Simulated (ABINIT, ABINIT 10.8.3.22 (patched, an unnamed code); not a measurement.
## CsBH4 (F-43m): G0W0 on several meshes in ABINIT

Aim: the GW shift of CsBH4 (F-43m) against the k mesh.

Main program and level: ABINIT 10.8.3.22 (patched build); LDA and many-body steps on it, plane waves.

### Step 1. The structure

Symmetry: F-43m, No. 216, cubic system. The conventional cell has a = 7.332 Å, b = 7.332 Å, c = 7.332 Å, α = 90.00°, β = 90.00°, γ = 90.00°. Cs has 12 H at 3.12 Å and 6 B at 3.67 Å nearest. Nearest to B lie 4 H at 1.23 Å and 6 Cs at 3.67 Å. Nearest to H lie 1 B at 1.23 Å and 3 H at 2.00 Å and 3 Cs at 3.12 Å. Farther neighbours are not listed.

The cell and positions are those that the Materials Project relaxed with its own functionals (PBE, PBE+U or r2SCAN), kept fixed. Spin-orbit coupling is left out unless a step names it.

### Step 2. Empty states on the mesh, 2×2×2 mesh, 184 bands

This step: ABINIT 10.8.3.22 (patched build); DFT, LDA, plane waves, norm-conserving pseudopotentials.

The sums over transitions need many empty states on a uniform mesh; this step solves for them.

The input, run.abi:

```
acell 3*1.0 Angstrom
rprim 
  0.000000000000 3.665985860000 3.665985860000
  3.665985860000 0.000000000000 3.665985860000
  3.665985860000 3.665985860000 0.000000000000
ntypat 3
znucl 55 5 1
natom 6
typat 1 2 3 3 3 3
xred 
  0.000000000000 0.000000000000 0.000000000000
  0.500000000000 0.500000000000 0.500000000000
  0.596621622500 0.596621622500 0.596621622500
  0.210135132500 0.596621622500 0.596621622500
  0.596621622500 0.596621622500 0.210135132500
  0.596621622500 0.210135132500 0.596621622500
pp_dirpath "pseudos"
pseudos "Cs.upf, B.upf, H.upf"
ecut 34
ngkpt 2 2 2
nshiftk 1
shiftk 0 0 0
kptopt 1
chksymbreak 0
iscf -2
irdden 1
istwfk *1
nband 184
nbdbuf 16
tolwfr 1e-09
nstep 60
prtvol 0
indata_prefix "in"
outdata_prefix "out"
tmpdata_prefix "tmp"
```

On the command line:

```bash
> abinit run.abi > log
```

Numbers of over 12 decimals in the logs are rounded to 6 here.

Log:

```text
.Version 10.8.3.22 of ABINIT. v10.8.2 released Aug 2026.

 Symmetries : space group F-4 3 m (#216); Bravais cF (face-center cubic)
[... echo of the input left out ...]
== DATASET  1 ==================================================================
-   mpi_nproc: 1, omp_nthreads: -1 (-1 if OMP is not activated)

--- !DatasetInfo
iteration_state: {dtset: 1, }
dimensions: {natom: 6, nkpt: 3, mband: 184, nsppol: 1, nspinor: 1, nspden: 1, mpw: 6346, }
cutoff_energies: {ecut:  34.0, pawecutdg:  -1.0, }
[...]
2.60238    2.68598    2.70748    2.70748    2.70748    2.70832    2.70832    2.73209
   2.93248    2.93251    2.93261    2.93726    2.93730    3.00299    3.00311    3.00594
 prteigrs : prtvol=0 or 1, do not print more k-points.

== END DATASET(S) ==============================================================
================================================================================

 -outvars: echo values of variables after computation  --------
            nband         184
             nkpt           3
          spgroup         216
 [... the other variables as echoed above ...]

 Calculation completed.
```

Run time: 2 min. Hardware: 1 MPI rank of Arm Neoverse V2, shared host; peak memory 0.15 GiB.

This step gave:

```yaml
gap: 5.297 eV
k_of_the_valence_top: 0.5, 0.5, 0
k_of_the_conduction_bottom: 0.5, 0.5, 0
least_direct_gap: 5.297 eV
k_points_computed: 3
lowest_point_of_the_top_converged_band_above_the_valence_top: 72.7306 eV
```

On this mesh the gap is 5.297 eV.

The density comes from a self-consistent run that is not shown.

### Step 3. Screening, 2×2×2 mesh, 73 bands, screening to 114.3 eV

The RPA dielectric matrix is built and inverted for each q.

This step: RPA screening on LDA, plane waves, norm-conserving pseudopotentials.

Edit run.abi of step 2 so:

```diff
@@ -24,10 +24,11 @@
 chksymbreak 0
-iscf -2
-irdden 1
 istwfk *1
-nband 184
-nbdbuf 16
-tolwfr 1e-09
-nstep 60
-prtvol 0
+occopt 1
+irdwfk 1
+optdriver 3
+nband 73
+ecuteps 4.2
+inclvkb 2
+awtr 1
+symchi 1
 indata_prefix "in"
```

On the command line:

```bash
> abinit run.abi > log
```

Log:

```text
.Version 10.8.3.22 of ABINIT. v10.8.2 released Aug 2026.

 Symmetries : space group F-4 3 m (#216); Bravais cF (face-center cubic)
[... echo of the input left out ...]
== DATASET  1 ==================================================================
-   mpi_nproc: 1, omp_nthreads: -1 (-1 if OMP is not activated)

--- !DatasetInfo
iteration_state: {dtset: 1, }
dimensions: {natom: 6, nkpt: 3, mband: 73, nsppol: 1, nspinor: 1, nspden: 1, mpw: 6346, }
cutoff_energies: {ecut:  34.0, pawecutdg:  -1.0, }
electrons: {nelect:   1.60000000E+01, charge:   0.00000000E+00, occopt:   1.00000000E+00, tsmear:   1.00000000E-02, }

 SCREENING: Calculation of the susceptibility and dielectric matrices

 Based on a program developped by R.W. Godby, V. Olevano, G. Onida, and L. Reining.
 Incorporated in ABINIT by V. Olevano, G.-M. Rignanese, and M. Torrent.
.Using double precision arithmetic ; gwpc =  8

[... cell and pseudopotentials left out ...]
--------------------------------------------------------------------------------

 ==== K-mesh for the wavefunctions ====
 Number of points in the irreducible wedge :     3
[... list of points left out ...]
 Together with 24 symmetry operations and time-reversal symmetry
 yields     8 points in the full Brillouin Zone.

 ==== Q-mesh for the screening function ====
 Number of points in the irreducible wedge :     3
[... list of points left out ...]
 Together with 24 symmetry operations and time-reversal symmetry
 yields     8 points in the full Brillouin Zone.

 setmesh: FFT mesh size selected  =    36x   36x   36
          total number of points  =        46656

 vcoul_init : cutoff-mode = AUXILIARY_FUNCTION
 q-points for optical limit:   1
     1)      0.000010    0.000020    0.000030

- screening: taking advantage of time-reversal symmetry
- Maximum band index for partially occupied states nbvw = 8
- Remaining bands to be divided among processors   nbcw = 65
- Number of bands treated by each node ~65

 Number of electrons calculated from density =   16.0000; Expected =   16.0000
 average of density, n =  0.024061
 r_s =    2.1488
 omega_plasma =   14.9629 [eV]

 calculating chi0 at frequencies [eV] :
  1    0.000000E+00    0.000000E+00
  2    0.000000E+00    1.496291E+01

--------------------------------------------------------------------------------
  q-point number  1        q = ( 0.000000, 0.000000, 0.000000) [r.l.u.]
--------------------------------------------------------------------------------
[... chi0 elements left out ...]
 For q-point:  0.000010 0.000020 0.000030
  dielectric constant =   2.3483
  dielectric constant without local fields =   2.7419

  Average fulfillment of the sum rule on Im[epsilon] for q-point    1 :     71.58  [%]
[... wings left out ...]
  q-point number  2        q = ( 0.500000, 0.000000, 0.000000) [r.l.u.]
--------------------------------------------------------------------------------
[... chi0 elements left out ...]
  Average fulfillment of the sum rule on Im[epsilon] for q-point    2 :     81.67  [%]

 [... 1 further q-points ...]
```

It took 9.8 s on 1 MPI rank; peak memory 0.32 GiB.

This step gave:

```yaml
eps_infinity_with_local_fields_on_this_mesh_along_the_program_s_q_direction: 2.348
the_same_without_local_fields: 2.742
plasma_frequency: 14.96 eV
plane_waves_in_the_screening_matrix: 283
```

Local fields lower ε∞ by 14 %. On a Γ-centred mesh this coarse the value itself is usually too large, while a short band sum pulls it down.

### Step 4. 2×2×2

The self-energy is evaluated for the states that the input lists, and the levels follow from it, in one-shot runs by the linearised quasiparticle equation.

This step: G0W0 on LDA, plane waves, norm-conserving pseudopotentials.

Edit run.abi of step 3 so:

```diff
@@ -27,8 +27,17 @@
 irdwfk 1
-optdriver 3
+optdriver 4
 nband 73
+gwcalctyp 0
+ecutsigx 34
+symsigma 1
+nkptgw 2
+kptgw 
+  0.5000000000 0.5000000000 0.0000000000
+  0.0000000000 0.0000000000 0.0000000000
+bdgw 
+  7 10
+  6 12
 ecuteps 4.2
-inclvkb 2
-awtr 1
-symchi 1
+irdscr 1
+ppmodel 1
 indata_prefix "in"
```

On the command line:

```bash
> abinit run.abi > log
```

Log:

```text
.Version 10.8.3.22 of ABINIT. v10.8.2 released Aug 2026.

 Symmetries : space group F-4 3 m (#216); Bravais cF (face-center cubic)
[... echo of the input left out ...]
== DATASET  1 ==================================================================
-   mpi_nproc: 1, omp_nthreads: -1 (-1 if OMP is not activated)

--- !DatasetInfo
iteration_state: {dtset: 1, }
dimensions: {natom: 6, nkpt: 3, mband: 73, nsppol: 1, nspinor: 1, nspden: 1, mpw: 6346, }
cutoff_energies: {ecut:  34.0, pawecutdg:  -1.0, }
electrons: {nelect:   1.60000000E+01, charge:   0.00000000E+00, occopt:   1.00000000E+00, tsmear:   1.00000000E-02, }

 SIGMA: Calculation of the GW corrections

 Based on a program developped by R.W. Godby, V. Olevano, G. Onida, and L. Reining.
 Incorporated in ABINIT by V. Olevano, G.-M. Rignanese, and M. Torrent.
.Using double precision arithmetic ; gwpc =  8

[... cell and pseudopotentials left out ...]
--------------------------------------------------------------------------------

 ==== K-mesh for the wavefunctions ====
 Number of points in the irreducible wedge :     3
[... list of points left out ...]
 Together with 24 symmetry operations and time-reversal symmetry
 yields     8 points in the full Brillouin Zone.

 ==== Q-mesh for screening function ====
 Number of points in the irreducible wedge :     3
[... list of points left out ...]
 Together with 24 symmetry operations and time-reversal symmetry
 yields     8 points in the full Brillouin Zone.

 vcoul_init : cutoff-mode = AUXILIARY_FUNCTION
 q-points for optical limit:   1
     1)      0.000010    0.000020    0.000030
 setmesh: FFT mesh size selected  =    54x   54x   54
          total number of points  =       157464

 Number of electrons calculated from density =   16.0000; Expected =   16.0000
 average of density, n =  0.024061
 r_s =    2.1488
 omega_plasma =   14.9629 [eV]

 === KS Band Gaps ===
  >>>> For spin  1
   Minimum direct gap =   5.2971 [eV], located at k-point      :   0.5000  0.5000  0.0000
   Fundamental gap    =   5.2971 [eV], Top of valence bands at :   0.5000  0.5000  0.0000
                                       Bottom of conduction at :   0.5000  0.5000  0.0000
 SIGMA fundamental parameters:
 PLASMON POLE MODEL  1
 number of plane-waves for SigmaX                 6231
 number of plane-waves for SigmaC and W            283
 number of plane-waves for wavefunctions          6231
 number of bands                                    73
 number of independent spin polarizations            1
 number of spinorial components                      1
 number of k-points in IBZ                           3
 number of q-points in IBZ                           3
 number of symmetry operations                      24
 number of k-points in BZ                            8
 number of q-points in BZ                            8
 number of frequencies for dSigma/dE                 9
 frequency step for dSigma/dE [eV]                0.25
 number of omega for Sigma on real axis              0
 max omega for Sigma on real axis  [eV]           0.00
 zcut for avoiding poles [eV]                     0.10

 EPSILON^-1 parameters (SCR file):
 dimension of the eps^-1 matrix on file            283
 dimension of the eps^-1 matrix used               283
 number of plane-waves for wavefunctions          6231
 number of bands                                    73
 number of q-points in IBZ                           3
 number of frequencies                               2
 number of real frequencies                          1
 number of imag frequencies                          1

 matrix elements of self-energy operator (all in [eV])

 Perturbative Calculation

--- !SelfEnergy_ee
iteration_state: {dtset: 1, }
kpoint     : [   0.500,    0.500,    0.000, ]
spin       : 1
KS_gap     :    5.297
QP_gap     :    7.998
Delta_QP_KS:    2.700
data: !SigmaeeData |
     Band     E0 <VxcDFT>   SigX SigC(E0)      Z dSigC/dE  Sig(E)    E-E0       E
        7  -1.916 -12.132 -15.856   2.153   0.810  -0.234 -13.405  -1.273  -3.190
        8  -1.916 -12.132 -15.856   2.153   0.810  -0.234 -13.405  -1.273  -3.190
        9   3.381  -6.841  -2.774  -2.426   0.870  -0.150  -5.414   1.427   4.808
       10   5.981  -7.806  -3.071  -2.757   0.861  -0.162  -6.104   1.702   7.683

--- !SelfEnergy_ee
iteration_state: {dtset: 1, }
kpoint     : [   0.000,    0.000,    0.000, ]
spin       : 1
KS_gap     :    5.702
QP_gap     :    8.466
Delta_QP_KS:    2.764
data: !SigmaeeData |
     Band     E0 <VxcDFT>   SigX SigC(E0)      Z dSigC/dE  Sig(E)    E-E0       E
        6  -1.942 -12.060 -15.855   2.199   0.809  -0.236 -13.351  -1.291  -3.233
        7  -1.942 -12.060 -15.855   2.199   0.809  -0.236 -13.351  -1.291  -3.233
        8  -1.942 -12.060 -15.855   2.199   0.809  -0.236 -13.351  -1.291  -3.233
        9   3.759  -7.386  -3.113  -2.564   0.862  -0.160  -5.913   1.473   5.232
       10   4.778  -7.622  -3.174  -2.542   0.864  -0.157  -5.974   1.648   6.426
       11   4.778  -7.622  -3.174  -2.542   0.864  -0.157  -5.974   1.648   6.426
       12   4.778  -7.622  -3.174  -2.542   0.864  -0.157  -5.974   1.648   6.426

== END DATASET(S) ==============================================================
================================================================================

 -outvars: echo values of variables after computation  --------
           etotal      0.0000000000E+00
            nband          73
             nkpt           3
          spgroup         216
 [... the other variables as echoed above ...]

 Calculation completed.
```

The job ended after 12 s (1 MPI rank; peak memory 0.28 GiB).

This step gave:

```yaml
g0w0_gap_on_the_points_computed: 7.998 eV
starting_gap_on_the_mesh: 5.297 eV
k_of_the_valence_top: 0.5, 0.5, 0
k_of_the_conduction_bottom: 0.5, 0.5, 0
z_at_the_valence_top: 0.81
z_at_the_conduction_bottom: 0.87
least_direct_g0w0_gap_on_the_computed_points: 7.998 eV
```

The gap on the mesh goes from 5.30 eV to 8.00 eV, a correction of +2.70 eV.

### Step 5. Empty states on the mesh, 4×4×4 mesh, 79 bands

This step: DFT, LDA, plane waves, norm-conserving pseudopotentials.

Edit run.abi of step 4 so:

```diff
@@ -19,3 +19,3 @@
 ecut 34
-ngkpt 2 2 2
+ngkpt 4 4 4
 nshiftk 1
@@ -24,20 +24,10 @@
 chksymbreak 0
+iscf -2
+irdden 1
 istwfk *1
-occopt 1
-irdwfk 1
-optdriver 4
-nband 73
-gwcalctyp 0
-ecutsigx 34
-symsigma 1
-nkptgw 2
-kptgw 
-  0.5000000000 0.5000000000 0.0000000000
-  0.0000000000 0.0000000000 0.0000000000
-bdgw 
-  7 10
-  6 12
-ecuteps 4.2
-irdscr 1
-ppmodel 1
+nband 79
+nbdbuf 6
+tolwfr 1e-09
+nstep 60
+prtvol 0
 indata_prefix "in"
```

On the command line:

```bash
> abinit run.abi > log
```

Log:

```text
.Version 10.8.3.22 of ABINIT. v10.8.2 released Aug 2026.

 Symmetries : space group F-4 3 m (#216); Bravais cF (face-center cubic)
[... echo of the input left out ...]
== DATASET  1 ==================================================================
-   mpi_nproc: 1, omp_nthreads: -1 (-1 if OMP is not activated)

--- !DatasetInfo
iteration_state: {dtset: 1, }
dimensions: {natom: 6, nkpt: 8, mband: 79, nsppol: 1, nspinor: 1, nspden: 1, mpw: 6346, }
cutoff_energies: {ecut:  34.0, pawecutdg:  -1.0, }
[...]
1.05336    1.05336    1.05336    1.08011    1.08011    1.08011    1.09810    1.09810
   1.13347    1.14680    1.31316    1.31316    1.34819    1.34819    1.34819    1.43586
   1.48635    1.48635    1.48635    1.58233    1.58233    1.58238    1.63109
 prteigrs : prtvol=0 or 1, do not print more k-points.

== END DATASET(S) ==============================================================
================================================================================

 -outvars: echo values of variables after computation  --------
            nband          79
             nkpt           8
          spgroup         216
 [... the other variables as echoed above ...]

 Calculation completed.
```

The job ended after 1.7 min (1 MPI rank; peak memory 0.13 GiB).

Numbers from this step:

```
gap                                                           : 5.297 eV
k of the valence top                                          : 0.5, 0.5, 0
k of the conduction bottom                                    : 0.5, 0.5, 0
least direct gap                                              : 5.297 eV
k points computed                                             : 8
lowest point of the top converged band, above the valence top : 38.98 eV
```

On this mesh the gap is 5.297 eV.

### Step 6. Screening, 4×4×4 mesh, 73 bands, screening to 114.3 eV

This step: RPA screening on LDA, plane waves, norm-conserving pseudopotentials.

Edit run.abi of step 5 so:

```diff
@@ -24,10 +24,11 @@
 chksymbreak 0
-iscf -2
-irdden 1
 istwfk *1
-nband 79
-nbdbuf 6
-tolwfr 1e-09
-nstep 60
-prtvol 0
+occopt 1
+irdwfk 1
+optdriver 3
+nband 73
+ecuteps 4.2
+inclvkb 2
+awtr 1
+symchi 1
 indata_prefix "in"
```

On the command line:

```bash
> abinit run.abi > log
```

Log:

```text
.Version 10.8.3.22 of ABINIT. v10.8.2 released Aug 2026.

 Symmetries : space group F-4 3 m (#216); Bravais cF (face-center cubic)
[... echo of the input left out ...]
== DATASET  1 ==================================================================
-   mpi_nproc: 1, omp_nthreads: -1 (-1 if OMP is not activated)

--- !DatasetInfo
iteration_state: {dtset: 1, }
dimensions: {natom: 6, nkpt: 8, mband: 73, nsppol: 1, nspinor: 1, nspden: 1, mpw: 6346, }
cutoff_energies: {ecut:  34.0, pawecutdg:  -1.0, }
electrons: {nelect:   1.60000000E+01, charge:   0.00000000E+00, occopt:   1.00000000E+00, tsmear:   1.00000000E-02, }

 SCREENING: Calculation of the susceptibility and dielectric matrices

 Based on a program developped by R.W. Godby, V. Olevano, G. Onida, and L. Reining.
 Incorporated in ABINIT by V. Olevano, G.-M. Rignanese, and M. Torrent.
.Using double precision arithmetic ; gwpc =  8

[... cell and pseudopotentials left out ...]
--------------------------------------------------------------------------------

 ==== K-mesh for the wavefunctions ====
 Number of points in the irreducible wedge :     8
[... list of points left out ...]
 Together with 24 symmetry operations and time-reversal symmetry
 yields    64 points in the full Brillouin Zone.

 ==== Q-mesh for the screening function ====
 Number of points in the irreducible wedge :     8
[... list of points left out ...]
 Together with 24 symmetry operations and time-reversal symmetry
 yields    64 points in the full Brillouin Zone.

 setmesh: FFT mesh size selected  =    36x   36x   36
          total number of points  =        46656

 vcoul_init : cutoff-mode = AUXILIARY_FUNCTION
 q-points for optical limit:   1
     1)      0.000010    0.000020    0.000030

- screening: taking advantage of time-reversal symmetry
- Maximum band index for partially occupied states nbvw = 8
- Remaining bands to be divided among processors   nbcw = 65
- Number of bands treated by each node ~65

 Number of electrons calculated from density =   16.0000; Expected =   16.0000
 average of density, n =  0.024061
 r_s =    2.1488
 omega_plasma =   14.9629 [eV]

 calculating chi0 at frequencies [eV] :
  1    0.000000E+00    0.000000E+00
  2    0.000000E+00    1.496291E+01

--------------------------------------------------------------------------------
  q-point number  1        q = ( 0.000000, 0.000000, 0.000000) [r.l.u.]
--------------------------------------------------------------------------------
[... chi0 elements left out ...]
 For q-point:  0.000010 0.000020 0.000030
  dielectric constant =   2.2751
  dielectric constant without local fields =   2.6642

  Average fulfillment of the sum rule on Im[epsilon] for q-point    1 :     71.59  [%]
[... wings left out ...]
  q-point number  2        q = ( 0.250000, 0.000000, 0.000000) [r.l.u.]
--------------------------------------------------------------------------------
[... chi0 elements left out ...]
  Average fulfillment of the sum rule on Im[epsilon] for q-point    2 :     88.69  [%]

 [... 6 further q-points ...]
```

Run time: 71 s. Hardware: 1 MPI rank; peak memory 0.62 GiB.

Numbers from this step:

```yaml
eps_infinity_with_local_fields_on_this_mesh_along_the_program_s_q_direction: 2.275
the_same_without_local_fields: 2.664
plasma_frequency: 14.96 eV
plane_waves_in_the_screening_matrix: 283
```

[end of part 1 of 2]

[Paths, hosts, dates, memory and timing lines, banners, echoed tables and standing remarks are left out of the program output.]

[Logs are printed without paths, hosts, clocks, repeated set-up lines and the standing remarks that a program may print on its own settings, such as how far it seeks lower states.]

[Runs of the session that timed out or met a known fault of the program may be left out.]

[Hosts, paths, dates, database ids (printed as entryN), source tags and the programs' standing remarks are cut or masked in the printed files.]

[G0W0 gaps are taken among the corrected bands and points alone; a level outside them can change the order at an edge.]

[Where the unnamed code stands beside ABINIT at settings called matched, ABINIT's density can come from a denser mesh and the files from another edition; pairs whose starting gaps differed by over 0.03 eV were left out, so agreement reads better than it is.]
